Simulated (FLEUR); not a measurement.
# LiVS2: parallel and opposed starts

Wanted: the moments of LiVS2 and the energy of each order that was tried.

Program: FLEUR MaX-R8.1. Level of theory: PBEsol; all-electron FLAPW, Dirac cores, scalar-relativistic bands. Results are calculated unless marked as measured.

### 1. The starting structure

Symmetry: P-3m1, No. 164, trigonal system. Conventional cell: a = 3.380 Å, b = 3.380 Å, c = 6.138 Å, α = 90.00°, β = 90.00°, γ = 120.00°. Nearest to Li lie 6 S at 2.54 Å. Nearest to V lie 6 S at 2.43 Å. Nearest to S lie 3 V at 2.43 Å and 3 Li at 2.54 Å. Farther neighbours and most contacts between anions are not listed.

### 2. Order 1, typed as ferro +

The parallel start comes first: it shows whether parallel moments hold.

inpgen writes inp.xml from crystal.txt; cutoffs, mixing, functional, smearing and local orbitals are then set in the file. The k list default-1 (kpts.xml, not shown) is a Γ-centred 8×8×4 mesh; where the ranks do not divide the number of points, some are split in two of half the weight.

inp.xml

```
<?xml version="1.0" encoding="UTF-8" standalone="no"?>
<fleurInput fleurInputVersion="0.39">
   <comment>
      LiVS2
   </comment>
   <calculationSetup>
      <cutoffs Kmax="4.24" Gmax="12.7" GmaxXC="12.7" numbands="0"/>
      <scfLoop itmax="130" minDistance="0.00002" maxIterBroyd="15" imix="Anderson" alpha="0.05" precondParam="0.0" spinf="2.0" sdNocoIR="T"/>
      <coreElectrons ctail="T" frcor="F" kcrel="0" coretail_lmax="0"/>
      <xcFunctional name="PBEs" relativisticCorrections="F"/>
      <magnetism jspins="2"/>
      <soc l_soc="F" theta="0.0" phi="0.0" spav="F"/>
      <expertModes spex="0" secvar="F"/>
      <geometryOptimization l_f="F" forcealpha="1.0" forcemix="BFGS" epsdisp="0.00001" epsforce="0.00001"/>
      <ldaU l_linMix="F" mixParam="0.05" spinf="1.0"/>
   </calculationSetup>
   <cell>
      <bzIntegration valenceElectrons="26.0" mode="hist" fermiSmearingEnergy="0.00293995">
         <kPointListSelection listName="default-1"/>
         <xi:include xmlns:xi="http://www.w3.org/2001/XInclude" href="kpts.xml"> </xi:include>
      </bzIntegration>
      <xi:include xmlns:xi="http://www.w3.org/2001/XInclude" href="sym.xml"> </xi:include>
      <bulkLattice scale="1.0">
         <bravaisMatrix>
            <row-1>    6.3878412189664822     0.0000000000000000     0.0000000000000000</row-1>
            <row-2>   -3.1939206094926900     5.5320327709778985     0.0000000000000000</row-2>
            <row-3>    0.0000000000000000     0.0000000000000000    11.5993279254072590</row-3>
         </bravaisMatrix>
      </bulkLattice>
   </cell>
   <atomSpecies>
      <species name="Lithium (Li)" element="Li" atomicNumber="3">
         <mtSphere radius="2.8" gridPoints="925" logIncrement="0.011"/>
         <atomicCutoffs lmax="10" lnonsphr="8"/>
         <electronConfig flipSpins="F">
            <coreConfig>(1s1/2)</coreConfig>
            <valenceConfig>(2s1/2)</valenceConfig>
            <stateOccupation state="(2s1/2)" spinUp="0.500000" spinDown="0.500000"/>
         </electronConfig>
         <energyParameters s="2" p="2" d="3" f="4"/>
      </species>
      <species name="Vanadium (2.002" element="V" atomicNumber="23">
         <mtSphere radius="2.71" gridPoints="895" logIncrement="0.014"/>
         <atomicCutoffs lmax="10" lnonsphr="8"/>
         <electronConfig flipSpins="F">
            <coreConfig>(1s1/2) (2s1/2) (2p1/2) (2p3/2)</coreConfig>
            <valenceConfig>(3s1/2) (3p1/2) (3p3/2) (4s1/2) (3d3/2) (3d5/2)</valenceConfig>
            <stateOccupation state="(3d3/2)" spinUp="0.701" spinDown="0.499"/>
            <stateOccupation state="(3d5/2)" spinUp="1.8" spinDown="0.0"/>
         </electronConfig>
         <energyParameters s="4" p="4" d="3" f="4"/>
         <lo type="SCLO" l="0" n="3" eDeriv="0"/>
         <lo type="SCLO" l="1" n="3" eDeriv="0"/>
      </species>
      <species name="Sulfur (S)" element="S" atomicNumber="16">
         <mtSphere radius="1.77" gridPoints="585" logIncrement="0.02"/>
         <atomicCutoffs lmax="6" lnonsphr="4"/>
         <electronConfig flipSpins="F">
            <coreConfig>(1s1/2) (2s1/2) (2p1/2) (2p3/2)</coreConfig>
            <valenceConfig>(3s1/2) (3p1/2) (3p3/2)</valenceConfig>
            <stateOccupation state="(3p1/2)" spinUp="0.666667" spinDown="0.666667"/>
            <stateOccupation state="(3p3/2)" spinUp="1.333333" spinDown="1.333333"/>
         </electronConfig>
         <energyParameters s="3" p="3" d="3" f="4"/>
      </species>
   </atomSpecies>
   <atomGroups>
      <atomGroup species="Lithium (Li)">
         <relPos label="                   1">.0000000000 .0000000000 1.000/2.000</relPos>
         <force calculate="T" relaxXYZ="TTT"/>
      </atomGroup>
      <atomGroup species="Vanadium (2.002">
         <relPos label="                   2">.0000000000 .0000000000 .0000000000</relPos>
         <force calculate="T" relaxXYZ="TTT"/>
      </atomGroup>
      <atomGroup species="Sulfur (S)">
         <relPos label="                   3">1.000/3.000 -1.000/3.000 .2350000000</relPos>
         <relPos label="                   4">-1.000/3.000 1.000/3.000 -.2350000000</relPos>
         <force calculate="T" relaxXYZ="TTT"/>
      </atomGroup>
   </atomGroups>
   <output dos="F" band="F" slice="F">
      <bandDOS minEnergy="-.5*Htr" maxEnergy="0.5*Htr" sigma="0.015" storeEVData="T"/>
      <plotting iplot="0" polar="F">
         <plot TwoD="T" vec1="  1.0  0.0  0.0" vec2="  0.0  1.0  0.0" vec3="  0.0  0.0  1.0" zero="  0.0  0.0  0.0" file="plot"/>
      </plotting>
      <moessbauerParams electricFieldGradient="F" isomerShift="F" coreHyperfine="F" valenceHyperfine="F"/>
   </output>
</fleurInput>
```

crystal.txt

```
LiVS2
&input film=F cartesian=F /
3.38029999999  0.00000000000  0.00000000000
-1.69015000000  2.92742567241  0.00000000000
0.00000000000  0.00000000000  6.13810000000
1.8897261246
1.0 1.0 1.0

4
3 0.00000000000  0.00000000000  0.50000000000
23 0.00000000000  0.00000000000  0.00000000000 : 2.002
16 0.33333333333  0.66666666667  0.23500000000
16 0.66666666667  0.33333333333  0.76500000000

&kpt div1=8 div2=8 div3=4 gamma=T /
```

Command:

```sh
$ OMP_NUM_THREADS=1 inpgen -f crystal.txt > inpgen.log  # inp.xml is then edited as shown
$ OMP_NUM_THREADS=1 mpirun -n 4 fleur_MPI > fleur.log
```

Output:

```text
Welcome to FLEUR        (www.flapw.de)
      MaX-Release 8.1          (www.max-centre.eu)

 ========== k-point set info ==========
 Selected k-point list: default-1
 k-point list type: mesh
 0 x 0 x 0
 Number of k points: 36

 ------------Calculation Setup---------------------------
 Number of MPI-tasks      :            4
 Number of PE/node        :            4
 Number of OMP-threads    :            1
 k-points in parallel     :            4
 pe's per k-point         :            1
 No of k-point loops      :            9
 Eigenvalue solver        :       lapack
 Number of basis functions:          592
 Approximate size of matrices (H+S) per k-point:         0.005 GB
 --------------------------------------------------------
Nuclear radius smaller than smallest radial mesh point for atom type 1 -- skipping its core isomer shift
 Iteration:     1   Distance:      10.41373986 me/bohr^3
Nuclear radius smaller than smallest radial mesh point for atom type 1 -- skipping its core isomer shift
 Iteration:     2   Distance:       9.07804585 me/bohr^3
Nuclear radius smaller than smallest radial mesh point for atom type 1 -- skipping its core isomer shift
 Iteration:     3   Distance:       5.61370683 me/bohr^3
Nuclear radius smaller than smallest radial mesh point for atom type 1 -- skipping its core isomer shift
 Iteration:     4   Distance:       4.44297727 me/bohr^3
Nuclear radius smaller than smallest radial mesh point for atom type 1 -- skipping its core isomer shift
 Iteration:     5   Distance:       2.86410393 me/bohr^3
Nuclear radius smaller than smallest radial mesh point for atom type 1 -- skipping its core isomer shift
 Iteration:     6   Distance:       0.86704841 me/bohr^3
Nuclear radius smaller than smallest radial mesh point for atom type 1 -- skipping its core isomer shift
 Iteration:     7   Distance:       0.65607976 me/bohr^3
Nuclear radius smaller than smallest radial mesh point for atom type 1 -- skipping its core isomer shift
 Iteration:     8   Distance:       0.40394380 me/bohr^3
Nuclear radius smaller than smallest radial mesh point for atom type 1 -- skipping its core isomer shift
 Iteration:     9   Distance:       0.32816146 me/bohr^3
Nuclear radius smaller than smallest radial mesh point for atom type 1 -- skipping its core isomer shift
 Iteration:    10   Distance:       0.17974883 me/bohr^3
Nuclear radius smaller than smallest radial mesh point for atom type 1 -- skipping its core isomer shift
[... 13 iterations left out ...]
 Iteration:    24   Distance:       0.00180850 me/bohr^3
Nuclear radius smaller than smallest radial mesh point for atom type 1 -- skipping its core isomer shift
 Iteration:    25   Distance:       0.00061996 me/bohr^3
Nuclear radius smaller than smallest radial mesh point for atom type 1 -- skipping its core isomer shift
 Iteration:    26   Distance:       0.00063205 me/bohr^3
Nuclear radius smaller than smallest radial mesh point for atom type 1 -- skipping its core isomer shift
 Iteration:    27   Distance:       0.00006438 me/bohr^3
Nuclear radius smaller than smallest radial mesh point for atom type 1 -- skipping its core isomer shift
 Iteration:    28   Distance:       0.00018707 me/bohr^3
Nuclear radius smaller than smallest radial mesh point for atom type 1 -- skipping its core isomer shift
 Iteration:    29   Distance:       0.00003773 me/bohr^3
Nuclear radius smaller than smallest radial mesh point for atom type 1 -- skipping its core isomer shift
 Iteration:    30   Distance:       0.00003388 me/bohr^3
Nuclear radius smaller than smallest radial mesh point for atom type 1 -- skipping its core isomer shift
 Iteration:    31   Distance:       0.00002551 me/bohr^3
Nuclear radius smaller than smallest radial mesh point for atom type 1 -- skipping its core isomer shift
 Iteration:    32   Distance:       0.00002372 me/bohr^3
Nuclear radius smaller than smallest radial mesh point for atom type 1 -- skipping its core isomer shift
 Iteration:    33   Distance:       0.00001427 me/bohr^3

 ********************************************************************
 Run finished successfully
 Stop message:
   all done
 ********************************************************************

--- out.xml (last complete iteration) ---
<iteration numberForCurrentRun="   33" overallNumber="   33">
         [... left out ...]
         <bandgap value="0.0000114515" units="eV"/>
         <sumValenceSingleParticleEnergies value="-9.6414087116" units="Htr"/>
         <FermiEnergy value="0.2798286690" units="Htr"/>
         <valenceDensity>
            <mtCharges spin="1">
               <mtCharge atomType="1" total="0.6252740" s="0.1452512" p="0.2992656" d="0.1272467" f="0.0381439"/>
               <mtCharge atomType="2" total="7.0034632" s="1.2055408" p="3.3030725" d="2.4154734" f="0.0614219"/>
               <mtCharge atomType="3" total="1.5509378" s="0.5629948" p="0.9704926" d="0.0163916" f="0.0009291"/>
            </mtCharges>
            <mtCharges spin="2">
               <mtCharge atomType="1" total="0.6094486" s="0.1441556" p="0.2934625" d="0.1207426" f="0.0362640"/>
               <mtCharge atomType="2" total="5.5515853" s="1.1885694" p="3.2859731" d="1.0015160" f="0.0567464"/>
               <mtCharge atomType="3" total="1.5579276" s="0.5634538" p="0.9835833" d="0.0103772" f="0.0004481"/>
            </mtCharges>
            <spinDependentCharge spin="1" total="13.7690938" interstitial="3.0384810" mtSpheres="10.7306128"/>
            <spinDependentCharge spin="2" total="12.2309062" interstitial="2.9540170" mtSpheres="9.2768892"/>
            <totalCharge value="26.0000000000"/>
         </valenceDensity>
         [... left out ...]
         <allElectronCharges>
            <spinDependentCharge spin="1" total="29.7690937" interstitial="3.0399273" mtSpheres="26.7291664"/>
            <spinDependentCharge spin="2" total="28.2309062" interstitial="2.9554629" mtSpheres="25.2754433"/>
            <totalCharge value="57.9999999640"/>
         </allElectronCharges>
         <magneticMomentsInMTSpheres units="muBohr">
            <globalMagMoment atomType="1" vec="0.00000   0.00000   0.01582"/>
            <localMagMoment atomType="1" vec="0.00000   0.00000   0.01582"/>
            <globalMagMoment atomType="2" vec="0.00000   0.00000   1.45188"/>
            <localMagMoment atomType="2" vec="0.00000   0.00000   1.45188"/>
            <globalMagMoment atomType="3" vec="0.00000   0.00000  -0.00699"/>
            <localMagMoment atomType="3" vec="0.00000   0.00000  -0.00699"/>
         </magneticMomentsInMTSpheres>
         <moessbauerParams unitsHFF="kG" unitsIS="e/bohr^3" unitsEFG="Htr/bohr^2">
         </moessbauerParams>
         <totalEnergy value="    -1753.0821322322" units="Htr">
            <sumOfEigenvalues value="     -999.6158047591">
               <coreElectrons value="-989.9743960475"/>
               <valenceElectrons value="-9.6414087116"/>
            </sumOfEigenvalues>
            <densityCoulombPotentialIntegral value="-2639.8079027797"/>
            <densityEffectivePotentialIntegral value="-2765.6249368177"/>
            <chargeDenXCDenIntegral value="-96.2816654170"/>
            <FockExchangeEnergyValence value="0.0000000000"/>
            <FockExchangeEnergyCore value="0.0000000000"/>
            <atomTypeDependentContributions atomType="1">
               <electronNucleiInteractionDifferentMTs value="8.8669372336"/>
               <MadelungTerm value="-0.3740045420"/>
            </atomTypeDependentContributions>
            <atomTypeDependentContributions atomType="2">
               <electronNucleiInteractionDifferentMTs value="1130.0144337414"/>
               <MadelungTerm value="-4.8949565050"/>
            </atomTypeDependentContributions>
            <atomTypeDependentContributions atomType="3">
               <electronNucleiInteractionDifferentMTs value="932.6225490265"/>
               <MadelungTerm value="-26.1327664355"/>
            </atomTypeDependentContributions>
            <tkbTimesEntropy value="0.0028471281"/>
            <freeEnergy value="-1753.0849793603"/>
            <extrapolationTo0K value="-1753.0835557962"/>
         </totalEnergy>
         <densityConvergence units="me/bohr^3">
            <chargeDensity spin="1" distance="0.0000085461"/>
            <chargeDensity spin="2" distance="0.0000085038"/>
            <overallChargeDensity distance="0.0000093243"/>
            <spinDensity distance="0.0000142744"/>
         </densityConvergence>
      </iteration>
```

Elapsed: 66 s, on 4 MPI ranks of Arm Neoverse V2, shared host; peak memory 0.34 GiB; 4.4 min of CPU time.

Spin moment in the muffin-tin sphere by atom:

```
atom  spin moment in the muffin-tin sphere (μB)
 Li1                                       0.02
  V2                                       1.45
  S3                                      -0.01
  S4                                      -0.01
```

Read from the output:

```
free energy                                                       : -47703.8725 eV
program's band gap on this mesh (in a metal only a level spacing) : 1.15e-5 eV
magnetization                                                     : 1.538 μB
final state                                                       : ferromagnetic
```

After 33 cycles the largest moment stands at 1.45 μB.

[end of part 1 of 3]

[Logs and program files are shortened in this print: banners, set-up blocks, solver, clock and traceback lines can be left out without a mark of their own.]

[Logs are printed without paths, hosts, clocks, repeated set-up lines and the standing remarks that a program may print on its own settings, such as how far it seeks lower states.]

[Hosts, paths, dates, database ids (printed as entryN), source tags and the programs' standing remarks are cut or masked in the printed files.]

[Where a cell is said to come from a database of computed structures, the database is the Materials Project.]
